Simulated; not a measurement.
# H_i (antibonding, by C) (−1) in a 108-atom cell of SiC (P6_3mc)

One charge state (−1) of a hydrogen interstitial in SiC (P6_3mc), run in a cell of 108 host atoms with 1 H put in.

Main program and level: unnamed code; plane-wave PAW DFT, r2SCAN; relaxation and single points of a defect supercell at fixed charge in a uniform background.

### Step 1. The starting structure

The cell holds 109 atoms: 54 Si, 54 C and 1 H. Its edges and angles: a = 9.513 Å, b = 9.513 Å, c = 15.561 Å, α = 90.0°, β = 90.0°, γ = 120.0°. It derives from SiC (space group P6_3mc). Nearest the centre at fractional (0.491, 0.509, 0.566): H109 at 0.00 Å, C59 at 1.13 Å, Si51 at 1.90 Å, Si101 at 1.90 Å, Si53 at 1.90 Å, C57 at 2.34 Å, C23 at 2.34 Å, C71 at 2.34 Å. The cell carries charge −1.

Known beforehand: the electronic dielectric constant, (7.09, 7.09, 7.35), and the static one, (10.43, 10.43, 10.95), computed on the host (DFPT, PBEsol, on the r2SCAN cell), and a cell off the functional's own equilibrium shifts the ionic part.

The relaxed host is scaled by +3.0 % along all axes; the dielectric constants are those of the unstrained host.

The cell's shortest repeat is 9.5 Å.

Spin is on, and the cell's moment is fixed at 2 μB.

### Step 2. Relaxing the atoms, r2SCAN

Each atom starts 0.05 Å or so off its site in a random direction: a symmetric start keeps its symmetry, and would miss off-centre moves and Jahn–Teller distortions. Forces are taken at one point at (¼, ¼, ¼). The cell holds 1 electron more than the neutral one, with a uniform background that keeps it neutral on the whole. The moment is locked at 2 μB to get this spin state; other moments, where tried, are runs of their own.

qm1_M2.relax/input.yaml reads:

```yaml
crystal:
  lattice:
    - [9.51307478, 0.0, 0.0]
    - [-4.75653739, 8.23856442, 0.0]
    - [0.0, 0.0, 15.56110033]
  atoms:
    - { symbol: Si, position: [0.11111111, 0.22222222, 0.8329854] }
    - { symbol: Si, position: [0.22222222, 0.11111111, 0.3329854] }
    - { symbol: Si, position: [0.22222222, 0.11111111, 0.66650102] }
[... 1 atom line left out ...]
    - { symbol: Si, position: [0.0, 0.0, 0.49972248] }
[... 3 atom lines left out ...]
    - { symbol: C, position: [0.11111111, 0.22222222, 0.70799668] }
[... 1 atom line left out ...]
    - { symbol: C, position: [0.22222222, 0.11111111, 0.54152848] }
[... 2 atom lines left out ...]
    - { symbol: Si, position: [0.22222222, 0.44444444, 0.3329854] }
    - { symbol: Si, position: [0.22222222, 0.44444444, 0.66650102] }
[... 1 atom line left out ...]
    - { symbol: Si, position: [0.0, 0.33333333, 0.49972248] }
[... 3 atom lines left out ...]
    - { symbol: C, position: [0.11111111, 0.55555556, 0.70799668] }
[... 1 atom line left out ...]
    - { symbol: C, position: [0.22222222, 0.44444444, 0.54152848] }
[... 3 atom lines left out ...]
    - { symbol: Si, position: [0.22222222, 0.77777778, 0.66650102] }
[... 1 atom line left out ...]
    - { symbol: Si, position: [0.0, 0.66666667, 0.49972248] }
[... 5 atom lines left out ...]
    - { symbol: C, position: [0.22222222, 0.77777778, 0.54152848] }
[... 1 atom line left out ...]
    - { symbol: Si, position: [0.44444444, 0.22222222, 0.8329854] }
[... 1 atom line left out ...]
    - { symbol: Si, position: [0.55555556, 0.11111111, 0.66650102] }
[... 1 atom line left out ...]
    - { symbol: Si, position: [0.33333333, 0.0, 0.49972248] }
[... 3 atom lines left out ...]
    - { symbol: C, position: [0.44444444, 0.22222222, 0.70799668] }
[... 1 atom line left out ...]
    - { symbol: C, position: [0.55555556, 0.11111111, 0.54152848] }
[... 1 atom line left out ...]
    - { symbol: Si, position: [0.44444444, 0.55555556, 0.8329854] }
    - { symbol: Si, position: [0.55555556, 0.44444444, 0.3329854] }
    - { symbol: Si, position: [0.55555556, 0.44444444, 0.66650102] }
[... 1 atom line left out ...]
    - { symbol: Si, position: [0.33333333, 0.33333333, 0.49972248] }
[... 2 atom lines left out ...]
    - { symbol: C, position: [0.33333333, 0.33333333, 0.37436694] }
    - { symbol: C, position: [0.44444444, 0.55555556, 0.70799668] }
[... 1 atom line left out ...]
    - { symbol: C, position: [0.55555556, 0.44444444, 0.54152848] }
[... 2 atom lines left out ...]
    - { symbol: Si, position: [0.55555556, 0.77777778, 0.3329854] }
    - { symbol: Si, position: [0.55555556, 0.77777778, 0.66650102] }
[... 1 atom line left out ...]
    - { symbol: Si, position: [0.33333333, 0.66666667, 0.49972248] }
[... 2 atom lines left out ...]
    - { symbol: C, position: [0.33333333, 0.66666667, 0.37436694] }
    - { symbol: C, position: [0.44444444, 0.88888889, 0.70799668] }
[... 1 atom line left out ...]
    - { symbol: C, position: [0.55555556, 0.77777778, 0.54152848] }
[... 5 atom lines left out ...]
    - { symbol: Si, position: [0.66666667, 0.0, 0.49972248] }
[... 7 atom lines left out ...]
    - { symbol: Si, position: [0.77777778, 0.55555556, 0.8329854] }
[... 1 atom line left out ...]
    - { symbol: Si, position: [0.88888889, 0.44444444, 0.66650102] }
[... 1 atom line left out ...]
    - { symbol: Si, position: [0.66666667, 0.33333333, 0.49972248] }
[... 2 atom lines left out ...]
    - { symbol: C, position: [0.66666667, 0.33333333, 0.37436694] }
    - { symbol: C, position: [0.77777778, 0.55555556, 0.70799668] }
[... 1 atom line left out ...]
    - { symbol: C, position: [0.88888889, 0.44444444, 0.54152848] }
[... 2 atom lines left out ...]
    - { symbol: Si, position: [0.88888889, 0.77777778, 0.3329854] }
    - { symbol: Si, position: [0.88888889, 0.77777778, 0.66650102] }
[... 1 atom line left out ...]
    - { symbol: Si, position: [0.66666667, 0.66666667, 0.49972248] }
[... 2 atom lines left out ...]
    - { symbol: C, position: [0.66666667, 0.66666667, 0.37436694] }
    - { symbol: C, position: [0.77777778, 0.88888889, 0.70799668] }
[... 1 atom line left out ...]
    - { symbol: C, position: [0.88888889, 0.77777778, 0.54152848] }
[... 1 atom line left out ...]
    - { symbol: H, position: [0.490717, 0.509283, 0.565909] }
  host:
    repeats: [3, 3, 1]
    atoms:
      - { symbol: Si, position: [0.33333333, 0.66666667, 0.8329854] }
      - { symbol: Si, position: [0.66666667, 0.33333333, 0.3329854] }
      # ... 10 more atoms of the perfect host
total_charge: -1
basis:
  ecutwfc: 500
  xc_grid: 2
hamiltonian:
  xc: r2scan
  pseudopotentials: { kind: paw, paw: { folder: soft_1 } }
kpoints:
  mp_grid: { grid: [1, 1, 1], shift: [0.25, 0.25, 0.25] }
magnetization:
  spin_polarized: true
  initial_magnetization: 2
  spin_locking: { lock_magnetization: hard }
scf:
  occupations: { method: fixed }
  max_iter: 60
output:
  forces: true
  charged_corrections:
    epsilon: [7.09, 7.09, 7.35]
    static_epsilon: [10.43, 10.43, 10.95]
    defect_position: [0.490717, 0.509283, 0.565909]
relax:
  f_tol: 0.02
  max_steps: 80
  random_displacement: { amplitude: 0.05, seed: 2845 }
checkpoint:
  write: "../qm1_M2.relax.run"
  compress: false
  write_wavefunctions: true
  write_every: 100000
```

On the command line:

```console
> dft run input.yaml --threads 4 --pin off --max-ram 15073MiB --backend cpu --events-out ev --progress --plain --runs-dir out
```

Numbers of over 12 decimals in the logs are rounded to 6 here.

Output:

```text
[... repeated set-up lines and file paths are left out, and long positions are rounded to six places ...]
Warning: This run holds its total moment fixed (magnetization.spin_locking.lock_magnetization: hard) and mixes its density by anderson or broyden (scf.mixing.algorithm, typed or taken by auto). [...]
Engine: dft, aarch64-unknown-linux-gnu
Pseudopotentials: kind: paw
Pseudopotential: Si, paw, valence charge 4, recommended cutoff 500 eV (meta_gga), soft_1/Si.paw
Pseudopotential: C, paw, valence charge 4, recommended cutoff 500 eV (meta_gga), soft_1/C.paw
Pseudopotential: H, paw, valence charge 1, recommended cutoff 500 eV (meta_gga), soft_1/H.paw
Functional definition: r2SCAN
  parameter k0 = 0.174
  parameter k1 = 0.065
  parameter a1 = 4.9479
  exchange = r2scan_x(k0 = k0, k1 = k1, a1 = a1)
  correlation = r2scan_c
Crystal: 109 atoms, lattice volume = 1219.587 Å³
Basis set: ecut = 500 eV, 30975 PW (Γ), exchange–correlation on 144×144×240 points (8 copies of the dense FFT grid, shifted against one another)
Bands: 327, of which v1, the nominal top of the filled ones, is band 217 counted from 1 (216 counted from 0)
Symmetry: 1 space group operations
k-points: 1
Non-local potential: Si, projectors of the file, l = 0: 2, l = 1: 2, l = 2: 1
Non-local potential: C, projectors of the file, l = 0: 2, l = 1: 2, l = 2: 1
Non-local potential: H, projectors of the file, l = 0: 2, l = 1: 1
PAW form: soft (Blöchl's): semilocal exchange-correlation on the pseudo side does not see the compensation charge
PAW frozen core: Si, regenerated for the run's functional (the file was generated under x = pbe(κ = 0.804, μ = 0.219515), c = pbe(β = 0.066725))
PAW frozen core: C, regenerated for the run's functional (the file was generated under x = pbe(κ = 0.804, μ = 0.219515), c = pbe(β = 0.066725))
PAW one-centre angular grid: Si, 302 points (default); XC on 160 Gauss nodes
PAW one-centre angular grid: C, 302 points (default); XC on 219 of its mesh's 2255 points in the sphere
PAW one-centre angular grid: H, 302 points (default); XC on 160 Gauss nodes
Initial density: superposition of atomic densities (chi_scale 0.1, normalization cell)
Starting moments: Σ|m| = 2 μB on 109 of 109 sites
Initial wavefunctions: pseudopotential atomic-orbital guess
Functional: x = r2scan, c = r2scan; τ floored in thin density (d = 2e-4 eV/Å³)
SCF iter   1: F=—  HF=-48191.068232 eV  |F-HF|=—  |Δ(HF+E_count)|=         —  Δρ=6.41e-2 (↑6.31e-2 ↓6.41e-2)  dr2=2.58e2  dr2_τ=6.19e0  dr2_m=8.14e-3  M=2.000 μB ∫|m|=2.000 μB  β_m=1.20  ethr=3.10e-3  ⟨swp⟩=5.0  Hψ=2226  notcnv=0  defer=212
preconditioner: auto → Resta (q_TF=auto, 2.297 Å⁻¹)  ε∞=3.9  [insulator: Δε(μ)=0.155 eV  Ē_g=12.952 eV  n_scr=250 (ndim 8)  ℏωp=22.2 eV  f_vac=0.000  ε∞_Penn≈3.9]
spin=Collinear: Resta preconditioning applied to the charge; magnetization (m = ρ↑ − ρ↓) channel mixes plain (no charge-response kernel on spin).
SCF iter   2: F=—  HF=-48140.562366 eV  |F-HF|=—  |Δ(HF+E_count)|=    5.05e1  Δρ=3.66e-2 (↑3.65e-2 ↓3.66e-2)  dr2=8.07e1  dr2_τ=3.41e-1  dr2_m=1.32e-3  M=2.000 μB ∫|m|=2.072 μB  β_m=1.20  ethr=3.10e-3  ⟨swp⟩=3.0  Hψ=1118  notcnv=0  defer=216  κ⁻¹=1.0e0(r=1)
SCF iter   3: F=—  HF=-48126.865658 eV  |F-HF|=—  |Δ(HF+E_count)|=    1.37e1  Δρ=1.48e-2 (↑1.48e-2 ↓1.48e-2)  dr2=7.36e0  dr2_τ=3.10e-2  dr2_m=7.79e-4  M=2.000 μB ∫|m|=2.141 μB  β_m=1.20  ethr=3.10e-3  ⟨swp⟩=3.0  Hψ=1008  notcnv=0  defer=213  κ⁻¹=5.8e-2(r=2)
SCF iter   4: F=—  HF=-48127.546956 eV  |F-HF|=—  |Δ(HF+E_count)|=   6.81e-1  Δρ=9.80e-3 (↑9.80e-3 ↓9.76e-3)  dr2=2.71e0  dr2_τ=1.34e-2  dr2_m=2.39e-4  M=2.000 μB ∫|m|=2.128 μB  β_m=1.20  ethr=1.70e-3  ⟨swp⟩=2.0  Hψ=778  notcnv=0  defer=216  κ⁻¹=4.6e-3(r=3)
SCF iter   5: F=—  HF=-48127.955829 eV  |F-HF|=—  |Δ(HF+E_count)|=   4.09e-1  Δρ=1.65e-3 (↑1.51e-3 ↓1.65e-3)  dr2=9.98e-2  dr2_τ=7.61e-4  dr2_m=8.23e-4  M=2.000 μB ∫|m|=2.120 μB  β_m=1.20  ethr=6.25e-4  ⟨swp⟩=2.5  Hψ=667  notcnv=0  defer=215  κ⁻¹=7.2e-4(r=4)
SCF iter   6: F=—  HF=-48127.992364 eV  |F-HF|=—  |Δ(HF+E_count)|=   3.65e-2  Δρ=7.60e-4 (↑7.60e-4 ↓7.03e-4)  dr2=3.27e-2  dr2_τ=1.13e-4  dr2_m=1.21e-4  M=2.000 μB ∫|m|=2.122 μB  β_m=1.20  ethr=2.30e-5  ⟨swp⟩=2.0  Hψ=774  notcnv=0  defer=216  κ⁻¹=4.9e-5(r=5)
SCF iter   7: F=—  HF=-48127.994658 eV  |F-HF|=—  |Δ(HF+E_count)|=   2.29e-3  Δρ=5.08e-4 (↑4.87e-4 ↓5.08e-4)  dr2=1.24e-2  dr2_τ=9.81e-5  dr2_m=1.55e-4  M=2.000 μB ∫|m|=2.114 μB  β_m=1.20  ethr=7.53e-6  ⟨swp⟩=3.5  Hψ=966  notcnv=0  defer=216  κ⁻¹=2.5e-5(r=6)
SCF iter   8: F=—  HF=-48127.996479 eV  |F-HF|=—  |Δ(HF+E_count)|=   1.82e-3  Δρ=2.62e-4 (↑2.57e-4 ↓2.62e-4)  dr2=2.99e-3  dr2_τ=1.07e-5  dr2_m=1.75e-5  M=2.000 μB ∫|m|=2.118 μB  β_m=1.20  ethr=2.85e-6  ⟨swp⟩=2.5  Hψ=882  notcnv=0  defer=216  κ⁻¹=5.6e-6(r=7)
SCF iter   9: F=—  HF=-48127.997622 eV  |F-HF|=—  |Δ(HF+E_count)|=   1.14e-3  Δρ=1.35e-4 (↑1.35e-4 ↓1.23e-4)  dr2=2.98e-3  dr2_τ=3.81e-6  dr2_m=3.07e-5  M=2.000 μB ∫|m|=2.120 μB  β_m=1.20  ethr=6.89e-7  ⟨swp⟩=2.5  Hψ=1038  notcnv=0  defer=216  κ⁻¹=1.9e-6(r=8)
SCF iter  10: F=—  HF=-48127.997722 eV  |F-HF|=—  |Δ(HF+E_count)|=   1.00e-4  Δρ=2.84e-5 (↑2.84e-5 ↓2.77e-5)  dr2=6.88e-5  dr2_τ=2.94e-7  dr2_m=1.29e-6  M=2.000 μB ∫|m|=2.117 μB  β_m=1.20  ethr=6.87e-7  ⟨swp⟩=3.0  Hψ=878  notcnv=0  defer=216  κ⁻¹=1.6e-6(r=8)
SCF iter  11: F=—  HF=-48127.997723 eV  |F-HF|=—  |Δ(HF+E_count)|=   6.15e-7  Δρ=2.00e-5 (↑2.00e-5 ↓1.66e-5)  dr2=2.65e-5  dr2_τ=6.67e-8  dr2_m=2.18e-7  M=2.000 μB ∫|m|=2.117 μB  β_m=1.20  ethr=1.59e-8  ⟨swp⟩=2.0  Hψ=716  notcnv=0  defer=216  κ⁻¹=1.8e-6(r=8)
SCF iter  12: F=-48127.997716 eV  HF=-48127.997717 eV  |F-HF|=5.47e-7  |Δ(HF+E_count)|=   5.87e-6  Δρ=8.69e-6 (↑8.57e-6 ↓8.69e-6)  dr2=2.69e-6  dr2_τ=1.65e-8  dr2_m=3.66e-8  M=2.000 μB ∫|m|=2.117 μB  ethr=2.30e-9  ⟨swp⟩=2.0  Hψ=1767  notcnv=0
SCF 1 converged in 12 iterations: F = -48127.997716 eV  dr2 = 2.69e-6
  greatest PAW one-centre occupation: 0.671 electrons in one spin orbital (limit 2), on the C atom at site 58 (counted from 0), in its partial waves of l = 0
relax step   1: F+E_penalty+E_count = -48127.99771639 eV  Δ(F+E_penalty+E_count) = +0.000e0 eV  max|allowed force component| = 2.682e0 eV/Å  Δτ_max = 0.0000 Å  (12 SCF iters, dr2 threshold 1.00e-5 eV, accepted)
[... the SCF cycles and remarks between the steps are left out from here to the last step ...]
relax step   2: F+E_penalty+E_count = -48130.83324235 eV  Δ(F+E_penalty+E_count) = -2.836e0 eV  max|allowed force component| = 1.078e0 eV/Å  Δτ_max = 0.1085 Å  (9 SCF iters, dr2 threshold 1.00e-4 eV, accepted)
[...]
SCF iter   4: F=—  HF=-48132.670758 eV  |F-HF|=—  |Δ(HF+E_count)|=   3.06e-4  Δρ=1.25e-5 (↑1.24e-5 ↓1.25e-5)  dr2=7.43e-6  dr2_τ=2.12e-8  dr2_m=1.09e-8  M=2.000 μB ∫|m|=2.196 μB  β_m=1.20  ethr=1.13e-8  ⟨swp⟩=2.0  Hψ=750  notcnv=0  defer=211  κ⁻¹=3.3e-2(r=3)
SCF iter   5: F=—  HF=-48132.670759 eV  |F-HF|=—  |Δ(HF+E_count)|=   3.03e-7  Δρ=5.73e-6 (↑5.73e-6 ↓5.64e-6)  dr2=1.60e-6  dr2_τ=5.00e-9  dr2_m=4.20e-9  M=2.000 μB ∫|m|=2.196 μB  β_m=1.20  ethr=1.71e-9  ⟨swp⟩=2.5  Hψ=861  notcnv=0  defer=211  κ⁻¹=1.2e-3(r=4)
SCF iter   6: F=—  HF=-48132.670759 eV  |F-HF|=—  |Δ(HF+E_count)|=   1.77e-7  Δρ=2.51e-6 (↑2.45e-6 ↓2.51e-6)  dr2=3.74e-7  dr2_τ=1.15e-9  dr2_m=8.38e-9  M=2.000 μB ∫|m|=2.197 μB  β_m=1.20  ethr=3.68e-10  ⟨swp⟩=2.0  Hψ=689  notcnv=0  defer=211  κ⁻¹=3.6e-4(r=5)
SCF iter   7: F=—  HF=-48132.670759 eV  |F-HF|=—  |Δ(HF+E_count)|=   7.80e-8  Δρ=1.26e-6 (↑1.25e-6 ↓1.26e-6)  dr2=8.71e-8  dr2_τ=3.16e-10  dr2_m=7.40e-10  M=2.000 μB ∫|m|=2.196 μB  β_m=1.20  ethr=2.30e-11  ⟨swp⟩=4.0  Hψ=1810  notcnv=0  κ⁻¹=1.2e-4(r=6)
SCF iter   8: F=—  HF=-48132.670759 eV  |F-HF|=—  |Δ(HF+E_count)|=   1.80e-8  Δρ=6.08e-7 (↑6.08e-7 ↓5.64e-7)  dr2=3.56e-8  dr2_τ=7.46e-11  dr2_m=6.89e-10  M=2.000 μB ∫|m|=2.196 μB  β_m=1.20  ethr=2.01e-11  ⟨swp⟩=3.5  Hψ=1491  notcnv=0  κ⁻¹=3.8e-5(r=7)
SCF iter   9: F=-48132.670759 eV  HF=-48132.670759 eV  |F-HF|=1.19e-9  |Δ(HF+E_count)|=   4.21e-9  Δρ=2.44e-7 (↑2.44e-7 ↓2.30e-7)  dr2=4.01e-9  dr2_τ=1.27e-11  dr2_m=5.05e-11  M=2.000 μB ∫|m|=2.196 μB  ethr=8.20e-12  ⟨swp⟩=3.0  Hψ=1328  notcnv=0
SCF 12 converged in 9 iterations: F = -48132.670759 eV  dr2 = 4.01e-9
relax step  12: F+E_penalty+E_count = -48132.67075888 eV  Δ(F+E_penalty+E_count) = -3.817e-4 eV  max|allowed force component| = 9.698e-3 eV/Å  Δτ_max = 0.0037 Å  (9 SCF iters, accepted)
NSCF: frozen V_eff on 1 k-points
the band table was solved once a step of the walk had ended and its energy, with any forces and stress, was formed, with the checks that follow a solve (3423 applications of the Hamiltonian). They found nothing against the state; [...]
iter 1 solved again at ethr=1.00e-12 eV; its pass at ethr=3.10e-3 eV (dr2=3.95e-9 eV) is discarded
SCF iter   1: F=—  HF=-48132.670759 eV  |F-HF|=—  |Δ(HF+E_count)|=         —  Δρ=2.44e-7 (↑2.44e-7 ↓2.30e-7)  dr2=3.98e-9  dr2_τ=1.27e-11  dr2_m=5.03e-11  M=2.000 μB ∫|m|=2.196 μB  β_m=1.20  ethr=1.00e-12  ⟨swp⟩=2.0  Hψ=2161  notcnv=0
SCF iter   2: F=-48132.670759 eV  HF=-48132.670759 eV  |F-HF|=2.18e-11  |Δ(HF+E_count)|=  2.84e-10  Δρ=1.73e-7 (↑1.71e-7 ↓1.73e-7)  dr2=1.62e-9  dr2_τ=5.46e-12  dr2_m=2.83e-12  M=2.000 μB ∫|m|=2.196 μB  ethr=1.00e-12  ⟨swp⟩=2.0  Hψ=951  notcnv=0
SCF 13 converged in 2 iterations: F = -48132.670759 eV  dr2 = 1.62e-9
NSCF: frozen V_eff on 1 k-points
the band table was solved once a step of the walk had ended and its energy, with any forces and stress, was formed, with the checks that follow a solve (2077 applications of the Hamiltonian). They found nothing against the state; [...]
SCF converged after 2 iterations
Stability not checked: this state was not tested for a lower state beside it, because the mixer in use, unlike msr1, does not test its closes by its own steps (another_mixer; see scf.mixing.algorithm and scf.lower_state_search)
Magnetization: 2.0000 μB (218.0000 up, 216.0000 down)
Absolute magnetization: 2.2027 μB (∫|ρ↑−ρ↓|, with the PAW one-centre terms)
Spin contamination: 0.0069 ħ² per cell (⟨S²⟩ above its minimum at these occupations)
Per-site moments (μB) at R_I (Å): [(0.00226912, 0.797330), (0.00214266, 0.794853), (0.00523892, 0.798150), [... 106 left out ...]
Free energy (F): -48132.670759 eV
Harris-Foulkes:  -48132.670759 eV  (|F-HF|=2.18e-11)
Internal energy: -48132.670759 eV  (E = F + TS)
E sigma→0 (E₀):  -48132.670759 eV
Fermi energy:    10.931839 (↑ 11.066223, ↓ 8.025587) eV
--- Per-component energies (eV) ---
  E_band       = 1004.630564
  E_kinetic    = 7000.551190
  E_local      = -5464.360565  (includes V_loc(G=0)·N_el)
  E_nonlocal   = 2340.001428
  E_hartree    = 1798.170591
  E_xc         = -5413.911060
  E_vxc        = -6276.313102  (∫ρ·V_xc dr)
  E_paw        = -33456.306557  (= ΣΔE_a)
  E_vpaw       = -485.830312  (= ΣTr[D̂ρ^β])
  E_aug_tail   = 0.000719  (compensation charges beyond the density's cutoff)
  E_vtau       = 294.240108  (kinetic-family band-sum trace: ∫τ·v_τ [+ j·A + Jᵃ·Aᵃ] dr)
  E_ewald      = -14931.351328
  E_core_change = -5.465177  (= ΣΔE_core)
  E_smearing   = -0.000000  (= −TS)
  E_closure    = -0.000000  (closes the sum)
  E_deformation_potential = -16.572340  (in the stress; not in F)
  Σ components = -48132.670759   (vs F -48132.670759, Δ=0.00e0)
--- Forces (eV/Å), atoms counted from 1 ---
  atom   1  Si     0.00218230     0.00340261    -0.00136504
  atom   2  Si    -0.00151087     0.00023060    -0.00153132
  [... 12 atoms left out ...]
  atom  15  Si     0.00324574    -0.00254095     0.00398143
  [... 7 atoms left out ...]
  atom  23  C     -0.00477785    -0.00131504    -0.00030516
  [... 27 atoms left out ...]
  atom  51  Si    -0.00381898    -0.00217864     0.00019316
  [... 1 atom left out ...]
  atom  53  Si     0.00520349     0.00253170     0.00380864
  [... 3 atoms left out ...]
  atom  57  C     -0.00205941     0.00223610     0.00526019
  [... 1 atom left out ...]
  atom  59  C      0.00132714    -0.00334061     0.00916794
  [... 3 atoms left out ...]
  atom  63  Si     0.00213121    -0.00447716     0.00293837
  [... 7 atoms left out ...]
  atom  71  C     -0.00417661     0.00526758     0.00074985
  [... 29 atoms left out ...]
  atom 101  Si    -0.00131968     0.00010792    -0.00345440
  [... 7 atoms left out ...]
  atom 109  H      0.00135854     0.00317217    -0.00932889
  max |Σ_I F_I| component: 5.75e-2 eV/Å
--- Charged-cell corrections in eV (Makov–Payne, q = -1.000 e, ε = [10.430, 10.430, 10.950]) ---
  F (periodic)     = -48132.670759  (uncorrected; the corrections below are reported, never added to it)
  E_corr1          = +0.161673  (monopole, q²α_M/2ε̄L, of the cell on which ε is isotropic)
  F Makov-Payne    = -48132.509086  (F + E_corr1; no measured alignment; for a localised charge, not one spread in a band: unchecked)
  no potential alignment in this run, which stands beside a crystal: run the host's input off dft write-host-input, and read the two finished runs by dft place-levels (neither reads a slab, a wire or a sheet, whose cell leaves a vacuum)
--- Band table (eV) ---
  k-point 0 ↑: bands = ["-6.9280", "-6.6660", "-6.4970", "-6.4204", [... 319 left out ...] "16.4218", "16.4385", "16.4672", "16.5006"]
  k-point 0 ↓: bands = ["-6.8859", "-6.6277", "-6.4553", "-6.3989", [... 319 left out ...] "16.4531", "16.4724", "16.5017", "16.5331"]
--- Relaxed structure (12 steps of the walk, 12 accepted, 0 SCFs on fresh bases) ---
  F+E_penalty+E_count = -48132.67075888 eV   max|allowed force component| = 9.698e-3 eV/Å
  atoms:
    - { symbol: Si, position: [0.111314, 0.222054, 0.833383] }
    - { symbol: Si, position: [0.219834, 0.111179, 0.331085] }
    [... 12 atoms left out ...]
    - { symbol: Si, position: [0.221755, 0.444513, 0.666357] }
    [... 7 atoms left out ...]
    - { symbol: C, position: [0.221693, 0.444872, 0.540833] }
    [... 27 atoms left out ...]
    - { symbol: Si, position: [0.555757, 0.444872, 0.709262] }
    [... 1 atom left out ...]
    - { symbol: Si, position: [0.327757, 0.332167, 0.494512] }
    [... 3 atoms left out ...]
    - { symbol: C, position: [0.441430, 0.559049, 0.710912] }
    [... 1 atom left out ...]
    - { symbol: C, position: [0.554092, 0.445209, 0.522140] }
    [... 3 atoms left out ...]
    - { symbol: Si, position: [0.555538, 0.778390, 0.666379] }
    [... 7 atoms left out ...]
    - { symbol: C, position: [0.554589, 0.777770, 0.540857] }
    [... 29 atoms left out ...]
    - { symbol: Si, position: [0.667294, 0.671619, 0.494646] }
    [... 7 atoms left out ...]
    - { symbol: H, position: [0.552801, 0.445278, 0.592605] }
```

It took 13 min on 4 threads of Arm Neoverse V2, shared host; peak memory 5.7 GiB; 52 min of CPU time.

(Continued in part 2 of 2.)

[Logs are printed without paths, hosts, clocks, repeated set-up lines and the standing remarks that a program may print on its own settings, such as how far it seeks lower states.]

[Hosts, paths, dates, database ids (printed as entryN), source tags and the programs' standing remarks are cut or masked in the printed files.]

[A defect's name tells the site on which it was built; relaxed atoms can leave that site.]

[For some hosts the program warned that the k-mesh of the response run may be too coarse for force constants and the static dielectric constant; such warnings are not shown here.]
